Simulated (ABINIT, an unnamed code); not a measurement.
Planning a run of ABINIT 10.8.3 on RbPbCl3 (Pm-3m). The input:

```
acell 3*1.0 Angstrom
rprim 
  5.723076000000 0.000000000000 0.000000000000
  0.000000000000 5.723076000000 0.000000000000
  0.000000000000 0.000000000000 5.723076000000
ntypat 3
znucl 37 82 17
natom 5
typat 1 2 3 3 3
xred 
  0.500000000000 0.500000000000 0.500000000000
  -0.000000000000 -0.000000000000 -0.000000000000
  0.500000000000 -0.000000000000 -0.000000000000
  -0.000000000000 0.500000000000 -0.000000000000
  -0.000000000000 -0.000000000000 0.500000000000
pp_dirpath "pseudos"
pseudos "Rb.upf, Pb.upf, Cl.upf"
ecut 32
ngkpt 2 2 2
nshiftk 1
shiftk 0 0 0
kptopt 1
chksymbreak 0
istwfk *1
occopt 1
irdwfk 1
optdriver 3
nband 117
ecuteps 3.6
inclvkb 2
awtr 1
symchi 1
indata_prefix "in"
outdata_prefix "out"
tmpdata_prefix "tmp"
```

```sh
OMP_NUM_THREADS=1 mpirun -n 4 abinit run.abi > log
```

Q: Estimate wall time and host memory on 4 MPI ranks of Intel Xeon Platinum 8488C (Sapphire Rapids), shared host.

It took 52 s; on shared hardware allow 26 s to 1.7 min. Peak host memory was 1.6 GiB.

[Paths, hosts, dates, memory and timing lines, banners, echoed tables and standing remarks are left out of the program output.]

[Logs are printed without paths, hosts, clocks, repeated set-up lines and the standing remarks that a program may print on its own settings, such as how far it seeks lower states.]

[Runs of the session that timed out or met a known fault of the program may be left out.]

[Hosts, paths, dates, database ids (printed as entryN), source tags and the programs' standing remarks are cut or masked in the printed files.]

[G0W0 gaps are taken among the corrected bands and points alone; a level outside them can change the order at an edge.]

[Where the unnamed code stands beside ABINIT at settings called matched, ABINIT's density can come from a denser mesh and the files from another edition; pairs whose starting gaps differed by over 0.03 eV were left out, so agreement reads better than it is.]
